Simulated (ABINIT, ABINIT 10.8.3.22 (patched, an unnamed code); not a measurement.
## Li2O (Fm-3m): bands and cutoff in G0W0 with ABINIT

What does each rung of G0W0 on Li2O (Fm-3m) cost, and what does it buy?

Main program and level: ABINIT 10.8.3.22 (patched build); LDA and many-body steps on it, plane waves.

## (1) Starting point

It takes space group Fm-3m (No. 225, cubic). The conventional cell has a = 4.610 Å, b = 4.610 Å, c = 4.610 Å, α = 90.00°, β = 90.00°, γ = 90.00°. Nearest to Li lie 4 O at 2.00 Å. Nearest to O lie 8 Li at 2.00 Å. Farther neighbours and most contacts between anions are not listed.

The cell and positions come from the Crystallography Open Database and are kept as given unless a step says otherwise.

## (2) Empty states on the mesh, 4×4×4 mesh, 85 bands

This step: ABINIT 10.8.3.22 (patched build); DFT, LDA, plane waves, norm-conserving pseudopotentials.

The sums over transitions need many empty states on a uniform mesh; this step solves for them.

File run.abi:

```
acell 3*1.0 Angstrom
rprim 
  0.000000000000 2.305000000000 2.305000000000
  2.305000000000 0.000000000000 2.305000000000
  2.305000000000 2.305000000000 0.000000000000
ntypat 2
znucl 3 8
natom 3
typat 1 1 2
xred 
  0.250000000000 0.250000000000 0.250000000000
  0.750000000000 0.750000000000 0.750000000000
  0.000000000000 0.000000000000 0.000000000000
pp_dirpath "pseudos"
pseudos "Li.upf, O.upf"
ecut 36
ngkpt 4 4 4
nshiftk 1
shiftk 0 0 0
kptopt 1
chksymbreak 0
iscf -2
irdden 1
istwfk *1
nband 85
nbdbuf 6
tolwfr 1e-09
nstep 60
prtvol 0
indata_prefix "in"
outdata_prefix "out"
tmpdata_prefix "tmp"
```

Launch:

```bash
abinit run.abi > log
```

Numbers of over 12 decimals in the logs are rounded to 6 here.

The program printed:

```text
.Version 10.8.3.22 of ABINIT. v10.8.2 released Aug 2026.

 Symmetries : space group Fm -3 m (#225); Bravais cF (face-center cubic)
[... echo of the input left out ...]
== DATASET  1 ==================================================================
-   mpi_nproc: 1, omp_nthreads: -1 (-1 if OMP is not activated)

--- !DatasetInfo
iteration_state: {dtset: 1, }
dimensions: {natom: 3, nkpt: 8, mband: 85, nsppol: 1, nspinor: 1, nspden: 1, mpw: 1724, }
cutoff_energies: {ecut:  36.0, pawecutdg:  -1.0, }
[...]
3.77646    3.77646    3.86416    3.86416    3.86416    4.15636    4.15636    4.15636
   4.18304    4.44255    4.44255    4.52876    4.52876    4.52876    4.53340    4.53340
   4.53340    4.59619    4.59619    4.59620    4.60237
 prteigrs : prtvol=0 or 1, do not print more k-points.

== END DATASET(S) ==============================================================
================================================================================

 -outvars: echo values of variables after computation  --------
            nband          85
             nkpt           8
          spgroup         225
 [... the other variables as echoed above ...]

 Calculation completed.
```

Elapsed: 22 s, on 1 MPI rank of Intel Xeon Platinum 8375C at 2.90GHz (Ice Lake), shared host; peak memory 0.07 GiB.

Numbers from this step:

```yaml
gap: 4.840 eV
k_of_the_valence_top: 0, 0, 0
k_of_the_conduction_bottom: 0.5, 0.5, 0
least_direct_gap: 5.306 eV
k_points_computed: 8
lowest_point_of_the_top_converged_band_above_the_valence_top: 109.9971 eV
```

On this mesh the gap is 4.840 eV.

The density comes from a self-consistent run that is not shown.

## (3) Screening, 4×4×4 mesh, 15 bands, screening to 76.2 eV

The RPA dielectric matrix is built and inverted for each q.

This step: RPA screening on LDA, plane waves, norm-conserving pseudopotentials.

Edit run.abi of step 2 so:

```diff
@@ -21,10 +21,11 @@
 chksymbreak 0
-iscf -2
-irdden 1
 istwfk *1
-nband 85
-nbdbuf 6
-tolwfr 1e-09
-nstep 60
-prtvol 0
+occopt 1
+irdwfk 1
+optdriver 3
+nband 15
+ecuteps 2.8
+inclvkb 2
+awtr 1
+symchi 1
 indata_prefix "in"
```

Launch:

```bash
abinit run.abi > log
```

The program printed:

```text
.Version 10.8.3.22 of ABINIT. v10.8.2 released Aug 2026.

 Symmetries : space group Fm -3 m (#225); Bravais cF (face-center cubic)
[... echo of the input left out ...]
== DATASET  1 ==================================================================
-   mpi_nproc: 1, omp_nthreads: -1 (-1 if OMP is not activated)

--- !DatasetInfo
iteration_state: {dtset: 1, }
dimensions: {natom: 3, nkpt: 8, mband: 15, nsppol: 1, nspinor: 1, nspden: 1, mpw: 1724, }
cutoff_energies: {ecut:  36.0, pawecutdg:  -1.0, }
electrons: {nelect:   1.20000000E+01, charge:   0.00000000E+00, occopt:   1.00000000E+00, tsmear:   1.00000000E-02, }

 SCREENING: Calculation of the susceptibility and dielectric matrices

 Based on a program developped by R.W. Godby, V. Olevano, G. Onida, and L. Reining.
 Incorporated in ABINIT by V. Olevano, G.-M. Rignanese, and M. Torrent.
.Using double precision arithmetic ; gwpc =  8

[... cell and pseudopotentials left out ...]
--------------------------------------------------------------------------------

 ==== K-mesh for the wavefunctions ====
 Number of points in the irreducible wedge :     8
[... list of points left out ...]
 Together with 48 symmetry operations and time-reversal symmetry
 yields    64 points in the full Brillouin Zone.

 ==== Q-mesh for the screening function ====
 Number of points in the irreducible wedge :     8
[... list of points left out ...]
 Together with 48 symmetry operations and time-reversal symmetry
 yields    64 points in the full Brillouin Zone.

 setmesh: FFT mesh size selected  =    24x   24x   24
          total number of points  =        13824

 vcoul_init : cutoff-mode = AUXILIARY_FUNCTION
 q-points for optical limit:   1
     1)      0.000010    0.000020    0.000030

- screening: taking advantage of time-reversal symmetry
- Maximum band index for partially occupied states nbvw = 6
- Remaining bands to be divided among processors   nbcw = 9
- Number of bands treated by each node ~9

 Number of electrons calculated from density =   12.0000; Expected =   12.0000
 average of density, n =  0.072601
 r_s =    1.4870
 omega_plasma =   25.9912 [eV]

 calculating chi0 at frequencies [eV] :
  1    0.000000E+00    0.000000E+00
  2    0.000000E+00    2.599121E+01

--------------------------------------------------------------------------------
  q-point number  1        q = ( 0.000000, 0.000000, 0.000000) [r.l.u.]
--------------------------------------------------------------------------------
[... chi0 elements left out ...]
 For q-point:  0.000010 0.000020 0.000030
  dielectric constant =   2.8384
  dielectric constant without local fields =   2.9995

  Average fulfillment of the sum rule on Im[epsilon] for q-point    1 :     17.59  [%]
[... wings left out ...]
  q-point number  2        q = ( 0.250000, 0.000000, 0.000000) [r.l.u.]
--------------------------------------------------------------------------------
[... chi0 elements left out ...]
  Average fulfillment of the sum rule on Im[epsilon] for q-point    2 :     42.11  [%]

 [... 6 further q-points ...]
```

It took 2.9 s on 1 MPI rank; peak memory 0.1 GiB.

This step gave:

```yaml
eps_infinity_with_local_fields_on_this_mesh_along_the_program_s_q_direction: 2.838
the_same_without_local_fields: 2.999
plasma_frequency: 25.99 eV
plane_waves_in_the_screening_matrix: 27
```

Local fields lower ε∞ by 5 %. On a Γ-centred mesh this coarse the value itself is usually too large, while a short band sum pulls it down.

## (4) 15 bands, 76.2 eV

The self-energy is evaluated for the states that the input lists, and the levels follow from it, in one-shot runs by the linearised quasiparticle equation.

This step: G0W0 on LDA, plane waves, norm-conserving pseudopotentials.

Edit run.abi of step 3 so:

```diff
@@ -24,8 +24,17 @@
 irdwfk 1
-optdriver 3
+optdriver 4
 nband 15
+gwcalctyp 0
+ecutsigx 36
+symsigma 1
+nkptgw 2
+kptgw 
+  0.0000000000 0.0000000000 0.0000000000
+  0.5000000000 0.5000000000 0.0000000000
+bdgw 
+  4 10
+  5 9
 ecuteps 2.8
-inclvkb 2
-awtr 1
-symchi 1
+irdscr 1
+ppmodel 1
 indata_prefix "in"
```

Launch:

```bash
abinit run.abi > log
```

The program printed:

```text
.Version 10.8.3.22 of ABINIT. v10.8.2 released Aug 2026.

 Symmetries : space group Fm -3 m (#225); Bravais cF (face-center cubic)
[... echo of the input left out ...]
== DATASET  1 ==================================================================
-   mpi_nproc: 1, omp_nthreads: -1 (-1 if OMP is not activated)

--- !DatasetInfo
iteration_state: {dtset: 1, }
dimensions: {natom: 3, nkpt: 8, mband: 15, nsppol: 1, nspinor: 1, nspden: 1, mpw: 1724, }
cutoff_energies: {ecut:  36.0, pawecutdg:  -1.0, }
electrons: {nelect:   1.20000000E+01, charge:   0.00000000E+00, occopt:   1.00000000E+00, tsmear:   1.00000000E-02, }

 SIGMA: Calculation of the GW corrections

 Based on a program developped by R.W. Godby, V. Olevano, G. Onida, and L. Reining.
 Incorporated in ABINIT by V. Olevano, G.-M. Rignanese, and M. Torrent.
.Using double precision arithmetic ; gwpc =  8

[... cell and pseudopotentials left out ...]
--------------------------------------------------------------------------------

 ==== K-mesh for the wavefunctions ====
 Number of points in the irreducible wedge :     8
[... list of points left out ...]
 Together with 48 symmetry operations and time-reversal symmetry
 yields    64 points in the full Brillouin Zone.

 ==== Q-mesh for screening function ====
 Number of points in the irreducible wedge :     8
[... list of points left out ...]
 Together with 48 symmetry operations and time-reversal symmetry
 yields    64 points in the full Brillouin Zone.

 vcoul_init : cutoff-mode = AUXILIARY_FUNCTION
 q-points for optical limit:   1
     1)      0.000010    0.000020    0.000030
 setmesh: FFT mesh size selected  =    36x   36x   36
          total number of points  =        46656

 Number of electrons calculated from density =   12.0000; Expected =   12.0000
 average of density, n =  0.072601
 r_s =    1.4870
 omega_plasma =   25.9912 [eV]

 === KS Band Gaps ===
  >>>> For spin  1
   Minimum direct gap =   5.3066 [eV], located at k-point      :   0.0000  0.0000  0.0000
   Fundamental gap    =   4.8404 [eV], Top of valence bands at :   0.0000  0.0000  0.0000
                                       Bottom of conduction at :   0.5000  0.5000  0.0000
 SIGMA fundamental parameters:
 PLASMON POLE MODEL  1
 number of plane-waves for SigmaX                 1687
 number of plane-waves for SigmaC and W             27
 number of plane-waves for wavefunctions          1687
 number of bands                                    15
 number of independent spin polarizations            1
 number of spinorial components                      1
 number of k-points in IBZ                           8
 number of q-points in IBZ                           8
 number of symmetry operations                      48
 number of k-points in BZ                           64
 number of q-points in BZ                           64
 number of frequencies for dSigma/dE                 9
 frequency step for dSigma/dE [eV]                0.25
 number of omega for Sigma on real axis              0
 max omega for Sigma on real axis  [eV]           0.00
 zcut for avoiding poles [eV]                     0.10

 EPSILON^-1 parameters (SCR file):
 dimension of the eps^-1 matrix on file             27
 dimension of the eps^-1 matrix used                27
 number of plane-waves for wavefunctions          1687
 number of bands                                    15
 number of q-points in IBZ                           8
 number of frequencies                               2
 number of real frequencies                          1
 number of imag frequencies                          1

 matrix elements of self-energy operator (all in [eV])

 Perturbative Calculation

--- !SelfEnergy_ee
iteration_state: {dtset: 1, }
kpoint     : [   0.000,    0.000,    0.000, ]
spin       : 1
KS_gap     :    5.307
QP_gap     :    7.808
Delta_QP_KS:    2.501
data: !SigmaeeData |
     Band     E0 <VxcDFT>   SigX SigC(E0)      Z dSigC/dE  Sig(E)    E-E0       E
        4   0.575 -19.074 -24.686   4.505   0.794  -0.260 -19.952  -0.879  -0.303
        5   0.575 -19.074 -24.686   4.505   0.794  -0.260 -19.952  -0.879  -0.303
        6   0.575 -19.074 -24.686   4.505   0.794  -0.260 -19.952  -0.879  -0.303
        7   5.882 -10.964  -6.079  -2.973   0.849  -0.178  -9.341   1.622   7.504
        8  12.234  -9.780  -3.533  -3.048   0.861  -0.161  -7.024   2.756  14.991
        9  12.234  -9.780  -3.533  -3.048   0.861  -0.161  -7.024   2.756  14.991
[...]
--- !SelfEnergy_ee
iteration_state: {dtset: 1, }
kpoint     : [   0.500,    0.500,    0.000, ]
spin       : 1
KS_gap     :    6.272
QP_gap     :    9.072
Delta_QP_KS:    2.799
data: !SigmaeeData |
     Band     E0 <VxcDFT>   SigX SigC(E0)      Z dSigC/dE  Sig(E)    E-E0       E
[...]
7   5.416  -8.711  -3.876  -2.836   0.859  -0.164  -6.993   1.719   7.134
        8  13.891 -12.976  -5.959  -3.557   0.815  -0.228 -10.157   2.819  16.710
        9  13.891 -12.976  -5.959  -3.557   0.815  -0.228 -10.157   2.819  16.710

== END DATASET(S) ==============================================================
================================================================================

 -outvars: echo values of variables after computation  --------
           etotal      0.0000000000E+00
            nband          15
             nkpt           8
          spgroup         225
 [... the other variables as echoed above ...]

 Calculation completed.
```

Elapsed: 2.3 s, on 1 MPI rank; peak memory 0.13 GiB.

This step gave:

```yaml
g0w0_gap_on_the_points_computed: 7.437 eV
starting_gap_on_the_mesh: 4.840 eV
k_of_the_valence_top: 0, 0, 0
k_of_the_conduction_bottom: 0.5, 0.5, 0
z_at_the_valence_top: 0.794
z_at_the_conduction_bottom: 0.859
least_direct_g0w0_gap_on_the_computed_points: 7.807 eV
```

The gap on the mesh goes from 4.84 eV to 7.44 eV, a correction of +2.60 eV.

## (5) Screening, 4×4×4 mesh, 35 bands, screening to 141.5 eV

This step: RPA screening on LDA, plane waves, norm-conserving pseudopotentials.

Edit run.abi of step 4 so:

```diff
@@ -24,17 +24,8 @@
 irdwfk 1
-optdriver 4
-nband 15
-gwcalctyp 0
-ecutsigx 36
-symsigma 1
-nkptgw 2
-kptgw 
-  0.0000000000 0.0000000000 0.0000000000
-  0.5000000000 0.5000000000 0.0000000000
-bdgw 
-  4 10
-  5 9
-ecuteps 2.8
-irdscr 1
-ppmodel 1
+optdriver 3
+nband 35
+ecuteps 5.2
+inclvkb 2
+awtr 1
+symchi 1
 indata_prefix "in"
```

Launch:

```bash
abinit run.abi > log
```

The program printed:

```text
.Version 10.8.3.22 of ABINIT. v10.8.2 released Aug 2026.

 Symmetries : space group Fm -3 m (#225); Bravais cF (face-center cubic)
[... echo of the input left out ...]
== DATASET  1 ==================================================================
-   mpi_nproc: 1, omp_nthreads: -1 (-1 if OMP is not activated)

--- !DatasetInfo
iteration_state: {dtset: 1, }
dimensions: {natom: 3, nkpt: 8, mband: 35, nsppol: 1, nspinor: 1, nspden: 1, mpw: 1724, }
cutoff_energies: {ecut:  36.0, pawecutdg:  -1.0, }
electrons: {nelect:   1.20000000E+01, charge:   0.00000000E+00, occopt:   1.00000000E+00, tsmear:   1.00000000E-02, }

 SCREENING: Calculation of the susceptibility and dielectric matrices

 Based on a program developped by R.W. Godby, V. Olevano, G. Onida, and L. Reining.
 Incorporated in ABINIT by V. Olevano, G.-M. Rignanese, and M. Torrent.
.Using double precision arithmetic ; gwpc =  8

[... cell and pseudopotentials left out ...]
--------------------------------------------------------------------------------

 ==== K-mesh for the wavefunctions ====
 Number of points in the irreducible wedge :     8
[... list of points left out ...]
 Together with 48 symmetry operations and time-reversal symmetry
 yields    64 points in the full Brillouin Zone.

 ==== Q-mesh for the screening function ====
 Number of points in the irreducible wedge :     8
[... list of points left out ...]
 Together with 48 symmetry operations and time-reversal symmetry
 yields    64 points in the full Brillouin Zone.

 setmesh: FFT mesh size selected  =    24x   24x   24
          total number of points  =        13824

 vcoul_init : cutoff-mode = AUXILIARY_FUNCTION
 q-points for optical limit:   1
     1)      0.000010    0.000020    0.000030

- screening: taking advantage of time-reversal symmetry
- Maximum band index for partially occupied states nbvw = 6
- Remaining bands to be divided among processors   nbcw = 29
- Number of bands treated by each node ~29

 Number of electrons calculated from density =   12.0000; Expected =   12.0000
 average of density, n =  0.072601
 r_s =    1.4870
 omega_plasma =   25.9912 [eV]

 calculating chi0 at frequencies [eV] :
  1    0.000000E+00    0.000000E+00
  2    0.000000E+00    2.599121E+01

--------------------------------------------------------------------------------
  q-point number  1        q = ( 0.000000, 0.000000, 0.000000) [r.l.u.]
--------------------------------------------------------------------------------
[... chi0 elements left out ...]
 For q-point:  0.000010 0.000020 0.000030
  dielectric constant =   2.8325
  dielectric constant without local fields =   3.0831

  Average fulfillment of the sum rule on Im[epsilon] for q-point    1 :     48.61  [%]
[... wings left out ...]
  q-point number  2        q = ( 0.250000, 0.000000, 0.000000) [r.l.u.]
--------------------------------------------------------------------------------
[... chi0 elements left out ...]
  Average fulfillment of the sum rule on Im[epsilon] for q-point    2 :     68.05  [%]

 [... 6 further q-points ...]
```

It took 6.5 s on 1 MPI rank; peak memory 0.13 GiB.

This step gave:

```yaml
eps_infinity_with_local_fields_on_this_mesh_along_the_program_s_q_direction: 2.833
the_same_without_local_fields: 3.083
plasma_frequency: 25.99 eV
plane_waves_in_the_screening_matrix: 89
```

(Continued in part 2 of 2.)

[Paths, hosts, dates, memory and timing lines, banners, echoed tables and standing remarks are left out of the program output.]

[Logs are printed without paths, hosts, clocks, repeated set-up lines and the standing remarks that a program may print on its own settings, such as how far it seeks lower states.]

[Runs of the session that timed out or met a known fault of the program may be left out.]

[Hosts, paths, dates, database ids (printed as entryN), source tags and the programs' standing remarks are cut or masked in the printed files.]

[G0W0 gaps are taken among the corrected bands and points alone; a level outside them can change the order at an edge.]

[Where the unnamed code stands beside ABINIT at settings called matched, ABINIT's density can come from a denser mesh and the files from another edition; pairs whose starting gaps differed by over 0.03 eV were left out, so agreement reads better than it is.]
